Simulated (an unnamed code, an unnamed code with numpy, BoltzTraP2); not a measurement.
**Strain and the band edges of LuCuS2**

Aim: how do the band edges of LuCuS2 move and split under small strains? The cell was relaxed beforehand at this level; its volume lies 2.8 % under that of the starting entry.

Method: DFT PBEsol, scalar-relativistic, plane waves, PAW, in the unnamed code.

Most raw output is cut from this account.

### Step 1. Starting point

Symmetry: P3m1, No. 156, trigonal system. Conventional cell: a = 3.799 Å, b = 3.799 Å, c = 5.989 Å, α = 90.00°, β = 90.00°, γ = 120.00°. Lu has 6 S at 2.60 to 2.72 Å nearest. Nearest to Cu lie 4 S at 2.27 to 2.30 Å. S has 1 Cu at 2.27 Å and 3 Lu at 2.60 Å nearest. Nearest to S lie 3 Cu at 2.30 Å and 3 Lu at 2.72 Å. Farther neighbours and most contacts between anions are not listed.

### Step 2. Tight relaxation

The runs that follow take small differences, which need a base closer to rest than an ordinary relaxation gives.

Input file input.yaml:

```yaml
crystal:
  lattice:
    - [3.7991017424, 0.0, 0.0]
    - [-1.8995508712, 3.2901186205, 0.0]
    - [0.0, 0.0, 5.9892302189]
  atoms:
    - { symbol: Lu, position: [0.3333333333, 0.6666666667, 0.0052906783] }
    - { symbol: Cu, position: [0.6666666667, 0.3333333333, 0.3924733493] }
    - { symbol: S, position: [0.6666666667, 0.3333333333, 0.7708199737] }
    - { symbol: S, position: [0.0, 0.0, 0.2744169988] }
kpoints:
  mp_grid: { grid: [9, 9, 6] }
hamiltonian:
  xc: pbesol
scf:
  occupations: { method: fixed }
output:
  forces: true
  stress: true
  eigenvalues: true
relax:
  adjacent_minimum: "off"
  f_tol: 0.001
  max_steps: 60
  cell: { stress_tol: 0.01 }
```

Run with:

```
dft run input.yaml --threads 2 --pin off --max-ram 5120MiB --backend cpu --events-out ev --progress --plain --runs-dir out
```

It took 6.3 s on 2 threads of AMD EPYC 9R45, shared host; peak memory 0.51 GiB; 12 s of CPU time.

Little changed from the start: no atom moved by 0.005 Å and no cell edge by 0.1 %.

Numbers from this step:

```
free energy                         : -22975.5961 eV
pressure                            : 0.001737 GPa
energy per atom                     : -5743.8990 eV
volume per atom                     : 18.72 Å³
VBM k                               : 0, 0, 0
CBM k                               : 0, 0.4444, -0.5
gap on the ground-state mesh        : 1.217 eV
direct gap on the ground-state mesh : 1.798 eV
```

### Step 3. Curvature at the band edges

The curvature is taken from levels at small steps around each extremum, in 13 directions and at two step lengths.

input.yaml, the sections that differ from step 2:

```yaml
scf:
  occupations: { method: gaussian, width: 0.01 }
  n_extra_bands: 10
output:
  eigenvalues: true
  eigenstates:
    kpoints:
      - [0.0, -0.5, -0.5]
      - [0.004837167, -0.502418583, -0.5]
      - [0.0, -0.495810891, -0.5]
      - [0.0, -0.5, -0.492374275]
      - [0.003420393, -0.498748049, -0.5]
      - [0.003420393, -0.504672344, -0.5]
      - [0.003420393, -0.501710197, -0.494607798]
      - [0.003420393, -0.501710197, -0.505392202]
      [... 151 more points cut here ...]
checkpoint:
  read: start.run
  write: ck
  compress: false
  write_wavefunctions: false
  write_every: 100000
# crystal, kpoints, hamiltonian: as in step 2
# relax: removed
```

Elapsed: 7 s, on 2 threads; peak memory 0.57 GiB; 14 s of CPU time.

This step gave:

```
free energy                     : -22975.5962 eV
gap                             : 1.187 eV
least direct gap at the extrema : 1.798 eV
```

Principal masses from central differences at 0.008 and 0.03 1/Å; none where several bands meet, where no mass tensor could be fitted or where the gap at the point is too small for a parabola. Band extrema:

```csv
band,point,k1,k2,k3,valleys in the zone,degeneracy,E - E_VBM (eV),direct gap there (eV),m1 (m_e),m2 (m_e),m3 (m_e),DOS mass of one valley (m_e),conductivity mass (m_e),non-parabolicity (1/eV)
conduction,L,0,-0.5,-0.5,3,1,1.187,2.011,0.313,0.739,2.72,0.856,0.61,-
conduction,Γ,0,0,0,1,1,1.798,1.798,0.235,0.235,1.22,0.407,0.321,-
valence,Γ,0,0,0,1,2,0,1.798,-,-,-,-,-,-
```

The refined gap is 1.187 eV, 30 meV under the value on the ground-state mesh, which misses an extremum. Spin–orbit coupling is left out, and with these heavy atoms it can move the edges and change the masses.

### Step 4. Strained cell: uniform, +0.5 %

Uniform scaling of the cell gives the volume potentials and the stiffness against it.

The cell differs from the one that the last finished run ended in (a 3.799 → 3.818 Å, b 3.799 → 3.818 Å, c 5.989 → 6.019 Å).

Input file input.yaml:

```yaml
crystal:
  lattice:
    - [3.8180972511, 0.0, 0.0]
    - [-1.9090486256, 3.3065692136, 0.0]
    - [0.0, 0.0, 6.01917637]
  atoms:
    - { symbol: Lu, position: [0.3333333333, 0.6666666667, 0.0052906783] }
    - { symbol: Cu, position: [0.6666666667, 0.3333333333, 0.3924733493] }
    - { symbol: S, position: [0.6666666667, 0.3333333333, 0.7708199737] }
    - { symbol: S, position: [0.0, 0.0, 0.2744169988] }
kpoints:
  mp_grid: { grid: [6, 6, 4] }
hamiltonian:
  xc: pbesol
scf:
  occupations: { method: gaussian, width: 0.01 }
  n_extra_bands: 8
output:
  forces: true
  stress: true
  eigenvalues: true
  eigenstates:
    kpoints:
      - [0.5, 0.5, 0.5]
      - [0.0, 0.5, 0.5]
      - [0.5, 0.0, 0.5]
      - [0.0, 0.0, 0.0]
      - [0.0, 0.0, 0.0]
  write_potential: true
  volumetric_format: npy
relax:
  adjacent_minimum: "off"
  f_tol: 0.002
  max_steps: 30
```

Elapsed: 5.9 s, on 2 threads; peak memory 0.46 GiB; 11 s of CPU time.

Relaxation path:

```
step  energy less that of the first step (eV)  largest force component (eV/Å)
   1                                   0.0000                          0.0675
   2                                  -0.0003                          0.0289
   3                                  -0.0003                          0.0070
   4                                  -0.0003                          0.0036
   5                                  -0.0003                          0.0002
```

Forces are held to the 6 operations that the run works with; a distortion that breaks them can't arise in this run.

Final coordinates:

```
Lu Cu S
1.0
     3.81810    0.00000    0.00000
    -1.90905    3.30657    0.00000
     0.00000    0.00000    6.01918
Lu Cu S
1 1 2
Direct
  0.33333 0.66667 0.00496
  0.66667 0.33333 0.39300
  0.66667 0.33333 0.77155
  0.00000 0.00000 0.27349
```

From the run's Fermi level; bands 1 to 28 are filled. Levels at the listed points:

| k1 | k2 | k3 | band 26 (eV) | band 27 (eV) | band 28 (eV) | band 29 (eV) | band 30 (eV) | band 31 (eV) |
| --- | --- | --- | --- | --- | --- | --- | --- | --- |
| 0.5 | 0.5 | 0.5 | -2.691 | -1.554 | -1.416 | 0.6126 | 2.74 | 3.43 |
| 0 | 0.5 | 0.5 | -2.691 | -1.554 | -1.416 | 0.6126 | 2.74 | 3.43 |
| 0.5 | 0 | 0.5 | -2.691 | -1.554 | -1.416 | 0.6126 | 2.74 | 3.43 |
| 0 | 0 | 0 | -0.7956 | -0.6126 | -0.6126 | 1.141 | 2.005 | 2.005 |
| 0 | 0 | 0 | -0.7956 | -0.6126 | -0.6126 | 1.141 | 2.005 | 2.005 |

The pressure is -1.26 GPa.

### Step 5. Strained cell: uniform, -0.5 %

The opposite sign, so that central differences cancel the even orders.

The cell differs from the one that the last finished run ended in (a 3.818 → 3.780 Å, b 3.818 → 3.780 Å, c 6.019 → 5.959 Å).

input.yaml: that of step 4 with these lines changed.

```diff
@@ -2,5 +2,5 @@
   lattice:
-    - [3.8180972511, 0.0, 0.0]
-    - [-1.9090486256, 3.3065692136, 0.0]
-    - [0.0, 0.0, 6.01917637]
+    - [3.7801062337, 0.0, 0.0]
+    - [-1.8900531168, 3.2736680274, 0.0]
+    - [0.0, 0.0, 5.9592840678]
   atoms:
```

Wall time 4.5 s (2 threads); peak memory 0.43 GiB.

No atom moved by 0.005 Å in the relaxation.

From the run's Fermi level; bands 1 to 28 are filled. Levels at the listed points:

```
 k1   k2   k3  band 26 (eV)  band 27 (eV)  band 28 (eV)  band 29 (eV)  band 30 (eV)  band 31 (eV)
0.5  0.5  0.5        -2.808        -1.563        -1.419        0.5736         2.823          3.53
  0  0.5  0.5        -2.808        -1.563        -1.419        0.5736         2.823          3.53
0.5    0  0.5        -2.808        -1.563        -1.419        0.5736         2.823          3.53
  0    0    0        -0.765       -0.5735       -0.5735         1.266         2.018         2.018
  0    0    0        -0.765       -0.5735       -0.5735         1.266         2.018         2.018
```

The pressure is 1.43 GPa.

### Step 6. Strained cell: along x, +0.5 %

A stretch along x gives the potentials and stresses for that axis.

The cell differs from the one that the last finished run ended in (a 3.780 → 3.818 Å, b 3.780 → 3.804 Å, c 5.959 → 5.989 Å).

input.yaml: that of step 5 with these lines changed.

```diff
@@ -2,5 +2,5 @@
   lattice:
-    - [3.7801062337, 0.0, 0.0]
-    - [-1.8900531168, 3.2736680274, 0.0]
-    - [0.0, 0.0, 5.9592840678]
+    - [3.8180972511, 0.0, 0.0]
+    - [-1.9090486256, 3.2901186205, 0.0]
+    - [0.0, 0.0, 5.9892302189]
   atoms:
```

The job ended after 10 s (2 threads; peak memory 0.5 GiB).

Hardly anything moved in the relaxation; the energy changed by under 0.2 meV an atom.

From the run's Fermi level; bands 1 to 28 are filled. Levels at the listed points:

```csv
k1,k2,k3,band 26 (eV),band 27 (eV),band 28 (eV),band 29 (eV),band 30 (eV),band 31 (eV)
0.5,0.5,0.5,-2.741,-1.562,-1.416,0.6011,2.775,3.467
0,0.5,0.5,-2.731,-1.578,-1.407,0.6024,2.74,3.467
0.5,0,0.5,-2.741,-1.562,-1.416,0.6011,2.775,3.467
0,0,0,-0.7882,-0.6133,-0.601,1.165,1.982,2.018
0,0,0,-0.7882,-0.6133,-0.601,1.165,1.982,2.018
```

### Step 7. Strained cell: along x, -0.5 %

The same strain reversed: the difference of the two runs gives the linear term.

The cell differs from the one that the last finished run ended in (a 3.818 → 3.780 Å, b 3.804 → 3.794 Å, γ 120.1 → 119.9°).

input.yaml: that of step 6 with these lines changed.

```diff
@@ -2,4 +2,4 @@
   lattice:
-    - [3.8180972511, 0.0, 0.0]
-    - [-1.9090486256, 3.2901186205, 0.0]
+    - [3.7801062337, 0.0, 0.0]
+    - [-1.8900531168, 3.2901186205, 0.0]
     - [0.0, 0.0, 5.9892302189]
```

Elapsed: 10 s, on 2 threads; peak memory 0.51 GiB.

No atom moved by 0.005 Å in the relaxation.

From the run's Fermi level; bands 1 to 28 are filled. Levels at the listed points:

| k1 | k2 | k3 | band 26 (eV) | band 27 (eV) | band 28 (eV) | band 29 (eV) | band 30 (eV) | band 31 (eV) |
| --- | --- | --- | --- | --- | --- | --- | --- | --- |
| 0.5 | 0.5 | 0.5 | -2.763 | -1.561 | -1.424 | 0.5804 | 2.783 | 3.485 |
| 0 | 0.5 | 0.5 | -2.774 | -1.544 | -1.434 | 0.5783 | 2.82 | 3.486 |
| 0.5 | 0 | 0.5 | -2.763 | -1.561 | -1.424 | 0.5804 | 2.783 | 3.485 |
| 0 | 0 | 0 | -0.7784 | -0.5908 | -0.5783 | 1.237 | 1.996 | 2.037 |
| 0 | 0 | 0 | -0.7784 | -0.5908 | -0.5783 | 1.237 | 1.996 | 2.037 |

### Step 8. Strained cell: along z, +0.5 %

A stretch along z gives the potentials and stresses for that axis.

The cell differs from the one that the last finished run ended in (a 3.780 → 3.799 Å, c 5.989 → 6.019 Å; other edges change by under 0.2 %).

input.yaml: that of step 7 with these lines changed.

```diff
@@ -2,5 +2,5 @@
   lattice:
-    - [3.7801062337, 0.0, 0.0]
-    - [-1.8900531168, 3.2901186205, 0.0]
-    - [0.0, 0.0, 5.9892302189]
+    - [3.7991017424, 0.0, 0.0]
+    - [-1.8995508712, 3.2901186205, 0.0]
+    - [0.0, 0.0, 6.01917637]
   atoms:
```

It took 6 s on 2 threads; peak memory 0.45 GiB.

From the run's Fermi level; bands 1 to 28 are filled. Levels at the listed points:

| k1 | k2 | k3 | band 26 (eV) | band 27 (eV) | band 28 (eV) | band 29 (eV) | band 30 (eV) | band 31 (eV) |
| --- | --- | --- | --- | --- | --- | --- | --- | --- |
| 0.5 | 0.5 | 0.5 | -2.721 | -1.543 | -1.431 | 0.5905 | 2.772 | 3.447 |
| 0 | 0.5 | 0.5 | -2.721 | -1.543 | -1.431 | 0.5905 | 2.772 | 3.447 |
| 0.5 | 0 | 0.5 | -2.721 | -1.543 | -1.431 | 0.5905 | 2.772 | 3.447 |
| 0 | 0 | 0 | -0.7868 | -0.5905 | -0.5905 | 1.213 | 2.021 | 2.021 |
| 0 | 0 | 0 | -0.7868 | -0.5905 | -0.5905 | 1.213 | 2.021 | 2.021 |

### Step 9. Strained cell: along z, -0.5 %

The cell differs from the one that the last finished run ended in (c 6.019 → 5.959 Å).

input.yaml: that of step 8 with these lines changed.

```diff
@@ -4,3 +4,3 @@
     - [-1.8995508712, 3.2901186205, 0.0]
-    - [0.0, 0.0, 6.01917637]
+    - [0.0, 0.0, 5.9592840678]
   atoms:
```

Elapsed: 4.7 s, on 2 threads; peak memory 0.46 GiB.

From the run's Fermi level; bands 1 to 28 are filled. Levels at the listed points:

```csv
k1,k2,k3,band 26 (eV),band 27 (eV),band 28 (eV),band 29 (eV),band 30 (eV),band 31 (eV)
0.5,0.5,0.5,-2.778,-1.575,-1.403,0.5959,2.792,3.511
0,0.5,0.5,-2.778,-1.575,-1.403,0.5959,2.792,3.511
0.5,0,0.5,-2.778,-1.575,-1.403,0.5959,2.792,3.511
0,0,0,-0.7743,-0.5959,-0.5959,1.195,2.002,2.002
0,0,0,-0.7743,-0.5959,-0.5959,1.195,2.002,2.002
```

### Step 10. Deformation potentials

Levels of different cells share no zero. Differences between bands need none; single edges are taken against the potential at the nuclei and a deep semicore band.

This step: DFT PBEsol, scalar-relativistic, plane waves, PAW (unnamed code with numpy post-processing).

This step gave:

| Item | Value |
| --- | --- |
| modulus for uniform scaling (Voigt) | 89.7 GPa |
| conduction volume potential | -3.343 eV, from the deepest semicore band |
| valence volume potential | -5.946 eV, from the deepest semicore band |
| longitudinal constants | 157.4, 157.4, 161.6 GPa, along x, y and z of the run's Cartesian frame, ions relaxed |
| effective acoustic potentials | 5.17, 6.04 eV, electrons and holes, as the scattering model takes them: the volume part, with a shear part where a uniaxial potential or b and d were obtained; below cubic symmetry the r.m.s. over the strain directions that were run, each counted once |
| bulk modulus | 89.7 GPa |
| volume deformation potential of the gap | 2.603 eV, dE_gap/dlnV |
| pressure coefficient of the gap | -29.3 meV/GPa |

Central differences at +-0.005; hydro per unit volume strain; mean over a degenerate set; potential at the nuclei: smooth potential under a Gaussian of 0.2 Å, mean over atoms; neither reference gives absolute potentials. Deformation, by row:

```csv
strain,band,point,kx (Å⁻¹),ky (Å⁻¹),kz (Å⁻¹),"dE/d(strain), from the electrostatic potential at the nuclei (eV)",the same from the deepest semicore band (eV),lowest branch less the mean (eV),highest branch less the mean (eV)
hydro,conduction,L,-0.827,0.477,-0.525,0.072,-3.343,-,-
hydro,conduction,Γ,0,0,0,-5.371,-8.786,-,-
hydro,valence,Γ,0,0,0,-2.531,-5.946,0,0
xx,conduction,L,-0.827,0.477,-0.525,1.413,-1.529,-,-
xx,conduction,L,0,-0.955,-0.525,1.758,-1.183,-,-
xx,conduction,Γ,0,0,0,-7.828,-10.77,-,-
xx,valence,Γ,0,0,0,-2.914,-5.855,-1.238,1.238
zz,conduction,L,-0.827,0.477,-0.525,-2.839,-7.176,-,-
zz,conduction,Γ,0,0,0,-0.494,-4.831,-,-
zz,valence,Γ,0,0,0,-1.758,-6.095,0,0
```

One per cent more volume, by uniform scaling, moves the gap of 1.19 eV by +26 meV.

### Step 11. What came out

```
modulus for uniform scaling (Voigt)     : 89.7 GPa
conduction volume potential             : -3.343 eV, from the deepest semicore band
valence volume potential                : -5.946 eV, from the deepest semicore band
longitudinal constants                  : 157.4, 157.4, 161.6 GPa, along x, y and z of the run's Cartesian frame, ions relaxed
effective acoustic potentials           : 5.17, 6.04 eV, electrons and holes, as the scattering model takes them: the volume part, with a shear part where a uniaxial potential or b and d were obtained; below cubic symmetry the r.m.s. over the strain directions that were run, each counted once
bulk modulus                            : 89.7 GPa
volume deformation potential of the gap : 2.603 eV, dE_gap/dlnV
pressure coefficient of the gap         : -29.3 meV/GPa
```

The gap changes by 2.60 eV per unit of uniform volume strain, and by -29 meV per GPa of hydrostatic pressure. Uniform shrinking of the cell narrows the gap. Differences between bands need no reference. Shifts of a single edge depend on the reference, and neither one used here is absolute. Spin–orbit coupling is left out, which can shift and split bands of the heavier elements.

[Launcher and loader lines and one remark on files are left out of these logs.]

[Logs are printed without paths, hosts, clocks, repeated set-up lines and the standing remarks that a program may print on its own settings, such as how far it seeks lower states.]

[Hosts, paths, dates, database ids (printed as entryN), source tags and the programs' standing remarks are cut or masked in the printed files.]
